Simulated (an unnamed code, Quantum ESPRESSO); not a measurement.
# K2Se (Fm-3m): modes at Γ and the response to a field, part 2 of 3

Which modes does K2Se (Fm-3m) have at the zone centre?

Quantum ESPRESSO 7.5; DFT LDA, scalar-relativistic, plane waves, PseudoDojo norm-conserving pseudopotentials.

So far. Step 2 (A probe with smearing): A gap of 1.9 eV opens on this mesh, so the crystal is taken as an insulator; the start stands at -1.6 GPa. Step 4 (Ground state): The cell stands at -0.12 GPa, close enough for phonons. The relaxed cell has a = 7.451 Å (conventional setting).

### 5. Zone-centre response

At q = 0 one unit cell holds all displacements; symmetry groups them into irreducible representations that are solved one by one. The response to a field gives ε∞ and the Born charges, which polar modes need.

ph.in reads:

```
phonons
 &inputph
    prefix='x',
    outdir='./tmp',
    fildyn='g.dyn',
    tr2_ph=1.0d-18,
    epsil=.true.,
 /
0.000000000 0.000000000 0.000000000
```

Started as:

```console
OMP_NUM_THREADS=1 mpirun -n 4 ph.x -nk 4 -in ph.in > ph.out
```

What it wrote:

```text
[banners, grids, parts of the stress and lines that vanish by symmetry left out]
[banner, memory and clock lines left out]
Program PHONON v.7.5

     ./tmp/x.save/

     IMPORTANT: XC functional enforced from input :
     Exchange-correlation= PW
                           (   1   4   0   0   0   0   0)
     Any further DFT definition will be discarded
     Please, verify this is what you really want

     G-vector sticks info

     Reading collected, re-writing distributed wavefunctions in ./tmp/

     Number and degeneracy of irreps per q-point
       N         xq(1)         xq(2)         xq(3)   N irreps
       1   0.000000000   0.000000000   0.000000000       3
        3   3   3

     Calculation of q =    0.0000000   0.0000000   0.0000000

     phonons

     bravais-lattice index     =            0
     lattice parameter (alat)  =       9.9564  a.u.
     unit-cell volume          =     697.9057 (a.u.)^3
     number of atoms/cell      =            3
     number of atomic types    =            2
     kinetic-energy cut-off    =      78.0000  Ry
     charge density cut-off    =     312.0000  Ry
     convergence threshold     =      1.0E-18
     beta                      =       0.7000
     number of iterations used =            4
     Exchange-correlation= PW
                           (   1   4   0   0   0   0   0)

     celldm(1)=    9.95644  celldm(2)=    0.00000  celldm(3)=    0.00000
     celldm(4)=    0.00000  celldm(5)=    0.00000  celldm(6)=    0.00000

     crystal axes: (cart. coord. in units of alat)
               a(1) = ( -0.7071  0.0000  0.7071 )
               a(2) = (  0.0000  0.7071  0.7071 )
               a(3) = ( -0.7071  0.7071  0.0000 )

     reciprocal axes: (cart. coord. in units 2 pi/alat)
               b(1) = ( -0.7071 -0.7071  0.7071 )
               b(2) = (  0.7071  0.7071  0.7071 )
               b(3) = ( -0.7071  0.7071 -0.7071 )

     Atoms inside the unit cell:

     Cartesian axes

     site n.  atom      mass           positions (alat units)
        1  K      39.0983   tau(    1) = (   -1.06066    1.06066    1.06066  )
        2  K      39.0983   tau(    2) = (   -0.35355    0.35355    0.35355  )
        3  Se     78.9710   tau(    3) = (    0.00000    0.00000    0.00000  )

     Computing dynamical matrix for
                    q = (   0.0000000   0.0000000   0.0000000 )

     49 Sym.Ops. (with q -> -q+G )

     G cutoff =  783.4345  (  64767 G-vectors)     FFT grid: ( 60, 60, 60)
     number of k points=    16
                       cart. coord. in units 2pi/alat
        k(    1) = (   0.0000000   0.0000000   0.0000000), wk =   0.0092593
        k(    2) = (  -0.1178511   0.1178511  -0.1178511), wk =   0.0740741
        k(    3) = (  -0.2357023   0.2357023  -0.2357023), wk =   0.0740741
        [... further k-points left out ...]

     PseudoPot. # 1 for K  read from file:
     ./pseudo/K.upf
     Pseudo is Norm-conserving + core correction, Zval =  9.0
     Using radial grid of 2170 points,  6 beta functions with:
                l(1) =   0
                l(2) =   0
                l(3) =   1
                l(4) =   1
                l(5) =   2
                l(6) =   2

     PseudoPot. # 2 for Se read from file:
     ./pseudo/Se.upf
     Pseudo is Norm-conserving + core correction, Zval = 16.0
     Using radial grid of 1198 points,  6 beta functions with:
                l(1) =   0
                l(2) =   0
                l(3) =   1
                l(4) =   1
                l(5) =   2
                l(6) =   2

     Mode symmetry, O_h (m-3m)  point group:

     Electric field:
     Dielectric constant
     Born effective charges as d Force / d E

     Atomic displacements:
     There are    3 irreducible representations

     Representation     1      3 modes -  To be done

     Representation     2      3 modes -  To be done

     Representation     3      3 modes -  To be done

     Alpha used in Ewald sum =   2.8000

     Electric Fields Calculation

      thresh= 1.000E-02 alpha_mix =  0.700 |ddv_scf|^2 =  1.307E-07

      thresh= 3.615E-05 alpha_mix =  0.700 |ddv_scf|^2 =  2.066E-08

      thresh= 1.437E-05 alpha_mix =  0.700 |ddv_scf|^2 =  3.378E-10

      thresh= 1.838E-06 alpha_mix =  0.700 |ddv_scf|^2 =  1.657E-11

      thresh= 4.070E-07 alpha_mix =  0.700 |ddv_scf|^2 =  1.384E-12

      thresh= 1.176E-07 alpha_mix =  0.700 |ddv_scf|^2 =  1.033E-14

      thresh= 1.016E-08 alpha_mix =  0.700 |ddv_scf|^2 =  5.064E-16

      thresh= 2.250E-09 alpha_mix =  0.700 |ddv_scf|^2 =  1.448E-18

      thresh= 1.203E-10 alpha_mix =  0.700 |ddv_scf|^2 =  1.201E-19

     End of electric fields calculation

          Dielectric constant in cartesian axis

          (       3.441310501      -0.000000000      -0.000000000 )
          (       0.000000000       3.441310501      -0.000000000 )
          (      -0.000000000       0.000000000       3.441310501 )

          Effective charges (d Force / dE) in cartesian axis without acoustic sum rule applied (asr)

           atom    1  K     Mean Z*:        0.93005
      Ex  (        0.93005        0.00000       -0.00000 )
      Ey  (        0.00000        0.93005        0.00000 )
      Ez  (       -0.00000        0.00000        0.93005 )
           atom    2  K     Mean Z*:        0.93005
      Ex  (        0.93005       -0.00000       -0.00000 )
      Ey  (       -0.00000        0.93005        0.00000 )
      Ez  (       -0.00000        0.00000        0.93005 )
           atom    3  Se    Mean Z*:       -1.86197
      Ex  (       -1.86197        0.00000        0.00000 )
      Ey  (        0.00000       -1.86197        0.00000 )
      Ez  (       -0.00000        0.00000       -1.86197 )

          Effective charges Sum: Mean:       -0.00188
             -0.00188        0.00000       -0.00000
              0.00000       -0.00188        0.00000
             -0.00000        0.00000       -0.00188

          Effective charges (d Force / dE) in cartesian axis with asr applied:
           atom    1  K     Mean Z*:        0.93067
      E*x (        0.93067        0.00000       -0.00000 )
      E*y (        0.00000        0.93067        0.00000 )
      E*z (        0.00000        0.00000        0.93067 )
           atom    2  K     Mean Z*:        0.93067
      E*x (        0.93067       -0.00000       -0.00000 )
      E*y (       -0.00000        0.93067       -0.00000 )
      E*z (       -0.00000       -0.00000        0.93067 )
           atom    3  Se    Mean Z*:       -1.86134
      E*x (       -1.86134        0.00000        0.00000 )
      E*y (        0.00000       -1.86134       -0.00000 )
      E*z (        0.00000       -0.00000       -1.86134 )

     Representation #   1 modes #   1   2   3

     Self-consistent Calculation

      thresh= 1.000E-02 alpha_mix =  0.700 |ddv_scf|^2 =  2.217E-07

      thresh= 4.708E-05 alpha_mix =  0.700 |ddv_scf|^2 =  4.404E-08

      thresh= 2.099E-05 alpha_mix =  0.700 |ddv_scf|^2 =  2.157E-10

      thresh= 1.469E-06 alpha_mix =  0.700 |ddv_scf|^2 =  1.393E-12

      thresh= 1.180E-07 alpha_mix =  0.700 |ddv_scf|^2 =  9.366E-15

[...]
End of self-consistent calculation

     Convergence has been achieved

     Representation #   2 modes #   4   5   6

     Self-consistent Calculation

[...]
End of self-consistent calculation

     Convergence has been achieved

     Representation #   3 modes #   7   8   9

     Self-consistent Calculation

[...]
thresh= 3.501E-05 alpha_mix =  0.700 |ddv_scf|^2 =  2.255E-08

      thresh= 1.502E-05 alpha_mix =  0.700 |ddv_scf|^2 =  2.926E-10

      thresh= 1.711E-06 alpha_mix =  0.700 |ddv_scf|^2 =  1.781E-11

      thresh= 4.221E-07 alpha_mix =  0.700 |ddv_scf|^2 =  9.386E-14

      thresh= 3.064E-08 alpha_mix =  0.700 |ddv_scf|^2 =  3.238E-16

      thresh= 1.799E-09 alpha_mix =  0.700 |ddv_scf|^2 =  9.402E-18

      thresh= 3.066E-10 alpha_mix =  0.700 |ddv_scf|^2 =  4.766E-20

     End of self-consistent calculation

     Convergence has been achieved

     Number of q in the star =    1
     List of q in the star:
          1   0.000000000   0.000000000   0.000000000

          Dielectric constant in cartesian axis

          (       3.441310501      -0.000000000      -0.000000000 )
          (       0.000000000       3.441310501      -0.000000000 )
          (      -0.000000000       0.000000000       3.441310501 )

          Effective charges (d Force / dE) in cartesian axis without acoustic sum rule applied (asr)

           atom    1  K     Mean Z*:        0.93005
      Ex  (        0.93005        0.00000       -0.00000 )
      Ey  (        0.00000        0.93005        0.00000 )
      Ez  (       -0.00000        0.00000        0.93005 )
           atom    2  K     Mean Z*:        0.93005
      Ex  (        0.93005       -0.00000       -0.00000 )
      Ey  (       -0.00000        0.93005        0.00000 )
      Ez  (       -0.00000        0.00000        0.93005 )
           atom    3  Se    Mean Z*:       -1.86197
      Ex  (       -1.86197        0.00000        0.00000 )
      Ey  (        0.00000       -1.86197        0.00000 )
      Ez  (       -0.00000        0.00000       -1.86197 )

          Effective charges Sum: Mean:       -0.00188
             -0.00188        0.00000       -0.00000
              0.00000       -0.00188        0.00000
             -0.00000        0.00000       -0.00188

          Effective charges (d Force / dE) in cartesian axis with asr applied:
           atom    1  K     Mean Z*:        0.93067
      E*x (        0.93067        0.00000       -0.00000 )
      E*y (        0.00000        0.93067        0.00000 )
      E*z (        0.00000        0.00000        0.93067 )
           atom    2  K     Mean Z*:        0.93067
      E*x (        0.93067       -0.00000       -0.00000 )
      E*y (       -0.00000        0.93067       -0.00000 )
      E*z (       -0.00000       -0.00000        0.93067 )
           atom    3  Se    Mean Z*:       -1.86134
      E*x (       -1.86134        0.00000        0.00000 )
      E*y (        0.00000       -1.86134       -0.00000 )
      E*z (        0.00000       -0.00000       -1.86134 )

     Diagonalizing the dynamical matrix

     q = (    0.000000000   0.000000000   0.000000000 )

 **************************************************************************
     freq (    1) =      -0.078532 [THz] =      -2.619533 [cm-1]
     freq (    2) =      -0.078532 [THz] =      -2.619533 [cm-1]
     freq (    3) =      -0.078532 [THz] =      -2.619533 [cm-1]
     freq (    4) =       3.819795 [THz] =     127.414661 [cm-1]
     freq (    5) =       3.819795 [THz] =     127.414661 [cm-1]
     freq (    6) =       3.819795 [THz] =     127.414661 [cm-1]
     freq (    7) =       4.000865 [THz] =     133.454498 [cm-1]
     freq (    8) =       4.000865 [THz] =     133.454498 [cm-1]
     freq (    9) =       4.000865 [THz] =     133.454498 [cm-1]
 **************************************************************************

     Mode symmetry, O_h (m-3m)  point group:

     freq (   1-   3) =         -2.6  [cm-1]   --> T_1u G_15  G_4- I
     freq (   4-   6) =        127.4  [cm-1]   --> T_2g G_25' G_5+ R
     freq (   7-   9) =        133.5  [cm-1]   --> T_1u G_15  G_4- I
```

Numbers from this step:

```yaml
miss_of_the_charge_sum_rule: 0.001870 e
largest_acoustic_frequency_at_the_zone_centre_before_the_sum_rule: -2.62 cm⁻¹
highest_optical_zone_centre_mode_no_lo_to_term: 133.4 cm⁻¹
lowest_optical_zone_centre_mode: 127.4 cm⁻¹
mean_high_frequency_dielectric_constant: 3.441
largest_born_charge_in_size_third_of_the_trace: 1.862 e
```

Optical modes; normalised displacements of the dynamical-matrix file. The modes at Γ (shares of kinetic energy by element, %):

```csv
mode,frequency (cm⁻¹),symmetry,K %,Se %
1,127.4,T2g,100,0
2,127.4,T2g,100,0
3,127.4,T2g,100,0
4,133.5,T1u,50,50
5,133.5,T1u,50,50
6,133.5,T1u,50,50
```

Displacements in mode 2 (127.4 cm⁻¹), the largest set to 1:
```
K1  -0.18  1.00 -0.06
K2   0.18 -1.00  0.06
Se3  0.00  0.00  0.00
```

Displacements in mode 6 (133.5 cm⁻¹), the largest set to 1:
```
K1  -0.53 -0.22  1.00
K2  -0.53 -0.22  1.00
Se3  0.53  0.21 -0.99
```

Born charge (rows field, columns displacement), before the sum rule (e), principal values of the symmetric part by kind of site:

```csv
atom,atoms with these values,low,middle,high,mean
K1,2,0.93,0.93,0.93,0.93
Se3,1,-1.86,-1.86,-1.86,-1.86
```

In full for K1:

```
0.93 0.00 0.00
0.00 0.93 0.00
0.00 0.00 0.93
```

High-frequency dielectric tensor:

```
3.44 0.00 0.00
0.00 3.44 0.00
0.00 0.00 3.44
```

The acoustic modes at Γ come out as far as 2.6 cm⁻¹ from zero, where they should vanish, a small numerical error; the Born charges miss their sum rule by 0.0019 e, which is good.

### 6. Zone-centre analysis

A rigid shift of the crystal must cost nothing, but grids and finite bases break this; the acoustic sum rule is imposed before the matrix is diagonalised again. With Born charges the intensities follow, and the static dielectric tensor.

dynmat.in reads:

```
 &input
    fildyn='g.dyn',
    asr='simple',
    lperm=.true.,
 /
```

Started as:

```console
dynmat.x -in dynmat.in > dynmat.out
```

What it wrote:

```text
[banner, memory and clock lines left out]
Program DYNMAT v.7.5

     Reading Dynamical Matrix from file g.dyn
     ...Force constants read
     ...epsilon and Z* read
     A direction for q was not specified:TO-LO splitting will be absent

     Polarizability (A^3 units)
     multiply by 0.551338 for Clausius-Mossotti correction
        20.091543    0.000000   -0.000000
        -0.000000   20.091543    0.000000
        -0.000000   -0.000000   20.091543

     IR activities are in (D/A)^2/amu units

# mode   [cm-1]    [THz]      IR
    1     -0.00   -0.0000    0.0000
    2      0.00    0.0000    0.0000
    3      0.00    0.0000    0.0000
    4    127.43    3.8203    0.0000
    5    127.43    3.8203    0.0000
    6    127.43    3.8203    0.0000
    7    133.48    4.0016    2.0344
    8    133.48    4.0016    2.0344
    9    133.48    4.0016    2.0344

Electronic dielectric permittivity tensor (relative, adimensional)
         3.441311    0.000000   -0.000000
        -0.000000    3.441311    0.000000
        -0.000000   -0.000000    3.441311

 ... with zone-center polar mode contributions
         5.796081    0.000000   -0.000000
         0.000000    5.796081    0.000000
        -0.000000    0.000000    5.796081

[end of the log left out, with the tail of the file of modes that dynmat.x writes under the same name]
```

Read from the output:

```yaml
highest_optical_zone_centre_mode_no_lo_to_term: 133.5 cm⁻¹
mean_static_dielectric_constant: 5.796
```

Zone-centre frequencies as printed; negative means imaginary. Modes:

```csv
mode,frequency (cm⁻¹)
1,0
2,0
3,0
4,127.4
5,127.4
6,127.4
7,133.5
8,133.5
9,133.5
```

Degenerate modes summed, no LO-TO term. Lines of the infrared spectrum (strongest = 100):

```csv
position (cm⁻¹),lines merged,label,"IR intensity, relative"
127,3,T2g,0.0
133,3,T1u,100
```

Static dielectric tensor (ions relaxed, fixed cell):

```
5.80 0.00 0.00
0.00 5.80 0.00
0.00 0.00 5.80
```

The rule moves no optical mode by more than 0.1 cm⁻¹.

### 7. Sum rules set otherwise: a sum rule for molecules or wires on a crystal

This rule also removes rotations, which suits wires and not a crystal; it is tried to see the harm.

dynmat.in reads:

```
 &input
    fildyn='g.dyn',
    asr='one-dim',
    lperm=.true.,
 /
```

Started as:

```console
dynmat.x -in dynmat.in > dynmat.out
```

What it wrote:

```text
[banner, memory and clock lines left out]
Program DYNMAT v.7.5

     Reading Dynamical Matrix from file g.dyn
     ...Force constants read
     ...epsilon and Z* read
asr rotation axis in 1D system=    3
     Acoustic Sum Rule: || Z*(ASR) - Z*(orig)|| =    1.723269E+00
     Acoustic Sum Rule: ||dyn(ASR) - dyn(orig)||=    6.954200E-02
     A direction for q was not specified:TO-LO splitting will be absent

     Polarizability (A^3 units)
     multiply by 0.551338 for Clausius-Mossotti correction
        20.091543    0.000000   -0.000000
        -0.000000   20.091543    0.000000
        -0.000000   -0.000000   20.091543

     IR activities are in (D/A)^2/amu units

# mode   [cm-1]    [THz]      IR
    1     -0.00   -0.0000    0.0000
    2     -0.00   -0.0000    0.0000
    3      0.00    0.0000    0.0000
    4      0.00    0.0000    0.0000
    5    127.41    3.8198    0.0000
    6    127.41    3.8198    0.0000
    7    133.35    3.9978    1.1247
    8    133.44    4.0006    2.0344
    9    133.44    4.0006    2.0344

Electronic dielectric permittivity tensor (relative, adimensional)
         3.441311    0.000000   -0.000000
        -0.000000    3.441311    0.000000
        -0.000000   -0.000000    3.441311

 ... with zone-center polar mode contributions
         5.271454   -0.525878    0.000000
        -0.525878    5.271454   -0.000000
         0.000000   -0.000000    5.797332

[end of the log left out, with the tail of the file of modes that dynmat.x writes under the same name]
```

The program raised no error, yet the settings are not those of a careful run.

The fault: a sum rule for molecules or wires on a crystal; 1 optical mode is projected out to zero frequency, as if it were a rotation, and the static dielectric tensor is spoilt.

For a crystal the rule has to be 'simple' or 'crystal'.

Zone-centre frequencies as printed; negative means imaginary. Modes:

```csv
mode,frequency (cm⁻¹)
1,0
2,0
3,0
4,0
5,127.4
6,127.4
7,133.3
8,133.4
9,133.4
```

### 8. Modes along a direction of q (1 0 0)

A longitudinal polar mode sets up a macroscopic field that stiffens it; the term hangs on the direction from which q goes to zero.

dynmat.in reads:

```
 &input
    fildyn='g.dyn',
    asr='simple',
    q(1)=1.0,
    q(2)=0.0,
    q(3)=0.0,
 /
```

Started as:

```console
dynmat.x -in dynmat.in > dynmat.out
```

What it wrote:

```text
[banner, memory and clock lines left out]
Program DYNMAT v.7.5

     Reading Dynamical Matrix from file g.dyn
     ...Force constants read
     ...epsilon and Z* read

     Polarizability (A^3 units)
     multiply by 0.551338 for Clausius-Mossotti correction
        20.091543    0.000000   -0.000000
        -0.000000   20.091543    0.000000
        -0.000000   -0.000000   20.091543

     IR activities are in (D/A)^2/amu units

# mode   [cm-1]    [THz]      IR
    1     -0.00   -0.0000    0.0000
    2     -0.00   -0.0000    0.0000
    3      0.00    0.0000    0.0000
    4    127.43    3.8203    0.0000
    5    127.43    3.8203    0.0000
    6    127.43    3.8203    0.0000
    7    133.48    4.0016    2.0344
    8    133.48    4.0016    2.0344
    9    173.23    5.1933    2.0344

[end of the log left out, with the tail of the file of modes that dynmat.x writes under the same name]
```

This step gave:

* highest mode moved by the LO-TO term: 173.2 cm⁻¹

Zone-centre frequencies as printed; negative means imaginary. Modes:

```csv
mode,frequency (cm⁻¹)
1,0
2,0
3,0
4,127.4
5,127.4
6,127.4
7,133.5
8,133.5
9,173.2
```

The field moves one mode, from 134 to 173 cm⁻¹; the others stay.

(Continued in part 3 of 3.)

[Host names and launcher messages were left out of these logs when they were recorded.]

[Logs are printed without paths, hosts, clocks, repeated set-up lines and the standing remarks that a program may print on its own settings, such as how far it seeks lower states.]

[Hosts, paths, dates, database ids (printed as entryN), source tags and the programs' standing remarks are cut or masked in the printed files.]
